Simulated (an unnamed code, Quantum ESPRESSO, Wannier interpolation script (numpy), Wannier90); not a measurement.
# CrTe: intrinsic Hall effects, part 3 of 4

Aim: the intrinsic anomalous Hall and Nernst conductivities of CrTe, and how far they are converged.

Quantum ESPRESSO and Wannier90; PBE, plane waves, spinors with spin–orbit coupling; Wannier interpolation.

So far. Step 2 (Self-consistent run): The run ends ferromagnetic, in the typed pattern.

## 9. Sums over the zone

Level of this step: Wannier interpolation of PBE plane-wave DFT on spinors with spin-orbit coupling, PseudoDojo norm-conserving fully relativistic potentials; rigid bands, intrinsic parts; majority spin along the axis (Wannier interpolation script (numpy)).

The Berry curvature peaks sharply where spin–orbit coupling splits states near the Fermi energy, so the sum is repeated on finer meshes, and a temperature smooths the occupation step.

A script takes Wannier90's subspace and gauge as they are, with no iterations of its own, and reads the exact spin matrices. Pairs of states closer than 0.02 eV are damped in the spin and orbital sums (the key broadening serves the optics alone). Meshes are rounded to multiples of the Wannier mesh, and the results are averaged over the point group, which imposes its zeros and equalities. Vectors are given as (σ_yz, σ_zx, σ_xy). The axis is that of the majority spin, which the programs print as a positive magnetization (up less down electrons); the magnetic moment of electrons points against their spin, so papers that count along it give the other sign.

Contents of berry.in:

```
seed = w
model = wannier90
reduce_mesh = true
fermi_energy = 13.68900
temperature = 300
threads = 4
electrons = 24
moments = 3.498 0.000 -0.000  3.498 0.000 -0.000  -0.080 -0.000 0.000  -0.080 -0.000 0.000
meshes = 24 24 18  56 56 42  84 84 63
outer_window = -0.24 23.73
frozen_window = -0.24 16.69
broadening = 0.1
plane = -0.0 -0.5 -0.5  0 1 0  0 0 1
plane_points = 61
node_window = 0.2
node_mesh = 10
```

Command:

```console
> python berry.py berry.in
```

What it wrote:

```text
Wannier interpolation of Berry-phase quantities

 bands 62, functions 40, k-points 48 (4 4 3), neighbours 8
 states in the outer window: 49 to 60; frozen: 34 to 37
 subspace: Omega_I = 59.0791 A^2 [...]; least singular value of the projections 2.20e-12; [...]; share on the trial orbitals 0.9497
 total spread 90.7052 A^2
   n      centre (A)                     spread (A^2)
   1   -0.0092    0.0293   -0.1526     6.3116
   2    0.0100    0.0196   -0.0309     6.3412
   3    0.0002    0.0000   -0.0148     1.2620
   4   -0.0002    0.0000   -0.0148     1.2617
   5    0.0002   -0.0003   -0.0013     1.0988
   6   -0.0002   -0.0003   -0.0013     1.0989
[...]
sums are averaged over 8 operations of the point group (4 with time reversal)
 Fermi level of the model for 24 electrons at 300 K: 13.6982 eV (+9 meV from the typed one)
 model ready after 13 s

 anomalous Hall conductivity at the Fermi level (S/cm)
   mesh            T = 0: yz          zx          xy    |  T: yz          zx          xy       seconds   points summed
   24   24   18        263.9         0.0         0.0  |       320.6         0.0         0.0      10.1     10368
   56   56   42        259.7         0.0         0.0  |       358.1         0.0         0.0      21.4     21888
   84   84   63        301.8         0.0         0.0  |       305.3         0.0         0.0      60.9     63888
 mesh 24 24 18: spin Hall z:xy x:yz y:zx     249.3    -102.2     178.2; orbital     691.3     600.9    1027.4; Nernst  -1.571   0.000   0.000
 mesh 56 56 42: spin Hall z:xy x:yz y:zx     279.3     -90.5     176.2; orbital     672.7     636.7    1014.1; Nernst  -0.044   0.000   0.000
 mesh 84 84 63: spin Hall z:xy x:yz y:zx     269.4     -91.5     178.2; orbital     675.1     636.5    1025.0; Nernst  -1.098   0.000   0.000
 largest part removed by the averaging on the shifted mesh 24 24 18 (noise of model and mesh): ahc 80, shc 40, ohc 36

 at the Fermi level, T = 300 K: states below 24.000, density of states 2.309 /eV a cell
 anomalous Nernst conductivity yz zx xy (A/(m K)):    -1.098     0.000     0.000
 plasma energies xx yy zz (eV):    3.724    3.714    4.727
 spin moment of the model (muB):    7.446    0.000    0.000
 orbital moment about the atoms (muB):   0.0306   0.0000   0.0000
 spin Hall conductivity ((hbar/e) S/cm); rows current, columns field
   x         0.0        0.0        0.0
             0.0        0.0      -91.5
             0.0      151.9        0.0
   y         0.0        0.0      -87.5
             0.0        0.0        0.0
           178.2        0.0        0.0
   z         0.0      269.4        0.0
          -340.1        0.0        0.0
             0.0        0.0        0.0
 orbital (atom-centred) Hall conductivity ((hbar/e) S/cm); rows current, columns field
   x         0.0        0.0        0.0
             0.0        0.0      636.5
             0.0     -995.0        0.0
   y         0.0        0.0     -578.3
             0.0        0.0        0.0
          1025.0        0.0        0.0
   z         0.0      675.1        0.0
          -679.8        0.0        0.0
             0.0        0.0        0.0
[...]
curvature map on 61 x 61 points: largest |Omega| x y z (A^2)      360.4     8559.8    37111.7

 touching points of neighbouring bands within 0.2 eV: 25 found (7 s; the search isn't exhaustive)
    k (fractional)              lower band  E-EF (eV)  Chern number
  -0.4912   0.1161  -0.2972       24       0.149 line or unresolved
   0.3413   0.3263  -0.0082       25      -0.021 line or unresolved
   0.0831  -0.4453  -0.2927       24      -0.015 line or unresolved
  -0.3667   0.4638   0.2813       24       0.038 line or unresolved
   0.4129  -0.4085  -0.3894       24      -0.015 line or unresolved
  -0.0283   0.1419   0.1180       24      -0.038 line or unresolved
   0.0707  -0.4781   0.3792       24       0.099 line or unresolved
  -0.4031   0.3980  -0.3358       24      -0.153 line or unresolved
  -0.3030  -0.3053   0.0022       25       0.006       +1
  -0.0166   0.2761  -0.1669       24      -0.185       +1
  -0.1007  -0.3647   0.2356       24      -0.036 line or unresolved
   0.0044  -0.2480  -0.1734       24      -0.135       -1
   0.4923   0.0835   0.3583       24       0.093       -1
   0.0648   0.3638   0.3969       24       0.101 line or unresolved
   0.4984  -0.3782   0.2887       24       0.155 line or unresolved
  -0.4896  -0.4052   0.3234       24       0.125 line or unresolved
   0.0007   0.2499  -0.4096       24       0.057 line or unresolved
   0.0449   0.3662   0.2667       24      -0.199 line or unresolved
  -0.4540   0.0904   0.3446       24       0.121 line or unresolved
   0.0093  -0.2097  -0.1793       24      -0.034       +1
   0.4906  -0.3915  -0.1662       24      -0.113 line or unresolved
   0.0121  -0.4180  -0.4466       24       0.128       -1
  -0.0010   0.2343   0.4000       24       0.081 line or unresolved
  -0.0918  -0.4307  -0.3462       24       0.096 line or unresolved
   0.3416   0.4073   0.0009       24      -0.066       -1

 done after 120 s
```

It took 2 min on 4 threads of Arm Neoverse V1, shared host; peak memory 0.4 GiB.

The model follows the run's bands within 1.5 eV of the Fermi energy to 46 meV r.m.s. and 265 meV at worst, inside the 50 and 400 meV that were set as limits.

On the meshes from coarse to fine the Hall conductivity along the spin axis at 300 K reads 321, 358 and 305 S/cm. The last step changes it by about 17 %, so the sum is not converged.

On the meshes from coarse to fine the spin Hall component x:yz at 300 K reads -102, -90 and -92 (hbar/e) S/cm. The last step changes it by about 1 %.

T = 300 K, mesh [84, 84, 63]. Table of anomalous Hall conductivity, yz by shift of the Fermi energy, zero at the neutral filling:

```
shift of the Fermi energy (eV)  anomalous Hall conductivity, yz (S/cm)
                         -1.50                                     -22
                         -1.35                                   -78.4
                         -1.20                                    82.5
                         -1.05                                     135
                         -0.95                                     224
                         -0.80                                     468
                         -0.65                                     522
                         -0.50                                     383
                         -0.35                                    -1.1
                         -0.20                                     221
                         -0.05                                     220
                          0.00                                     305
                          0.05                                     359
                          0.20                                    -0.1
                          0.35                                    -496
                          0.50                                    -876
                          0.65                                    -947
                          0.80                                    -440
                          0.95                                   -94.1
                          1.05                                   -95.4
                          1.20                                     131
                          1.35                                     307
                          1.50                                    -134
```

T = 300 K, mesh [84, 84, 63]. Table of spin Hall conductivity, x:yz by shift of the Fermi energy, zero at the neutral filling:

shift of the Fermi energy (eV), spin Hall conductivity, x:yz ((hbar/e) S/cm) and a bar from the least value:
```
    -1.50        108 ###############
    -1.40        179 ##################
    -1.30        120 ###############
    -1.20         -9 ##########
    -1.10        -46 ########
    -1.00        -65 #######
    -0.90       -130 ####
    -0.80       -175 ##
    -0.65       -212 #
    -0.55       -230 
    -0.45        -44 ########
    -0.35         38 ############
    -0.25        -40 ########
    -0.15        -45 ########
    -0.05        -32 #########
     0.00        -92 ######
     0.05       -142 ####
     0.15        -40 ########
     0.25        110 ###############
     0.35        294 #######################
     0.45        415 ############################
     0.55        460 ##############################
     0.65        325 ########################
     0.80        132 ################
     0.90        101 ##############
     1.00         -8 ##########
     1.10       -115 #####
     1.20        -96 ######
     1.30         44 ############
     1.40          2 ##########
     1.50       -178 ##
```

Sign(Ω) log10(1 + |Ω|/Å²), Ω along x of the filled states over k along [0.0, 1.0, 0.0] and k along [0.0, 0.0, 1.0].

Ten even steps from '0' (-0.99) to '9' (0.87), each cell a mean:
```
444576566556655566675665664444
444466667666655556677767763444
544456777766655556677876553145
655556778766666566678876566556
665556788866566665678876666666
655556789875556654679987666666
654456789875557754688987766666
544467788146457754641897766665
433467895536532234646698766554
433457876544420024667778766544
333357876544310014677788765544
333357876543310013677788765544
333457876554420014667778765544
433467886546433334646798766554
544467788236457754650887766665
654566789976556645689987766666
765556789876556655689987666677
665556678776667766678976666676
445555677766666667678875455544
433245567666666666778764333034
444333456666666666777753222444
444433566656665566674665264444
```
Columns: k along [0.0, 1.0, 0.0] from -0.5 to 0.5; rows upwards: k along [0.0, 0.0, 1.0] from -0.5 to 0.5.

Touching points found near the Fermi energy:

```
     k1       k2       k3  lower band of the model  E - EF (eV)  Chern number (0: line or unresolved)
-0.4912   0.1161  -0.2972                       24        0.149                                     0
 0.3413   0.3263  -0.0082                       25       -0.021                                     0
 0.0831  -0.4453  -0.2927                       24       -0.015                                     0
-0.3667   0.4638   0.2813                       24        0.038                                     0
 0.4129  -0.4085  -0.3894                       24       -0.015                                     0
-0.0283   0.1419    0.118                       24       -0.038                                     0
 0.0707  -0.4781   0.3792                       24        0.099                                     0
-0.4031    0.398  -0.3358                       24       -0.153                                     0
 -0.303  -0.3053   0.0022                       25        0.006                                     1
-0.0166   0.2761  -0.1669                       24       -0.185                                     1
-0.1007  -0.3647   0.2356                       24       -0.036                                     0
 0.0044   -0.248  -0.1734                       24       -0.135                                    -1
 0.4923   0.0835   0.3583                       24        0.093                                    -1
 0.0648   0.3638   0.3969                       24        0.101                                     0
 0.4984  -0.3782   0.2887                       24        0.155                                     0
-0.4896  -0.4052   0.3234                       24        0.125                                     0
7.00e-4   0.2499  -0.4096                       24        0.057                                     0
 0.0449   0.3662   0.2667                       24       -0.199                                     0
 -0.454   0.0904   0.3446                       24        0.121                                     0
 0.0093  -0.2097  -0.1793                       24       -0.034                                     1
 0.4906  -0.3915  -0.1662                       24       -0.113                                     0
 0.0121   -0.418  -0.4466                       24        0.128                                    -1
 -0.001   0.2343      0.4                       24        0.081                                     0
-0.0918  -0.4307  -0.3462                       24        0.096                                     0
 0.3416   0.4073  9.00e-4                       24       -0.066                                    -1
```

Lorentzian half width 0.1 eV; sound only where both levels lie in the frozen window. Interband conductivity against photon energy:

```
photon energy (eV)  Re xx (S/cm)  Re yy (S/cm)  Re zz (S/cm)  Re yz (S/cm)  Im yz (S/cm)
            0.0000          1704          1667          3408           166             0
            0.2500          2616          2568          3860            -3           184
            0.5000          2638          2674          2322          -182            95
            0.7500          2906          2963          1799          -150           -40
            1.0000          2652          2695          2035           -90           -61
            1.2500          2618          2634          1750           -47           -58
            1.5000          2670          2671          1315           -33           -19
            1.7500          2624          2657          1258           -53            -8
            2.0000          2581          2618          1309           -50            -6
            2.2500          2794          2847          1692           -78           -18
            2.5000          3084          3101          2226           -49           -42
            2.7500          3115          3130          2802           -22           -35
            3.0000          3208          3241          3530            43            -9
            3.2500          3645          3640          4492            24           183
            3.5000          3494          3504          5426          -214           171
            3.7500          3720          3797          5085          -269            22
            4.0000          4412          4431          4792          -234           -85
            4.2500          5454          5508          5703          -181           -60
            4.5000          6186          6252          6209          -289           -87
            4.7500          6355          6478          5992          -271          -270
            5.0000          6387          6408          4766          -205          -295
            5.2500          5905          6003          4577          -114          -407
            5.5000          5567          5656          4871           109          -471
            5.7500          5591          5525          5211           255          -331
            6.0000          5247          5351          5136           310          -179
```

[end of part 3 of 4]

[Logs and program files are shortened in this print: banners, set-up blocks, solver, clock and traceback lines can be left out without a mark of their own.]

[Logs are printed without paths, hosts, clocks, repeated set-up lines and the standing remarks that a program may print on its own settings, such as how far it seeks lower states.]

[Hosts, paths, dates, database ids (printed as entryN), source tags and the programs' standing remarks are cut or masked in the printed files.]

[Where a cell is said to come from a database of computed structures, the database is the Materials Project.]

[Lattice constants of own cells that a recipe calls measured were typed without a cited source.]

[This study's Quantum ESPRESSO runs used version 7.5.]
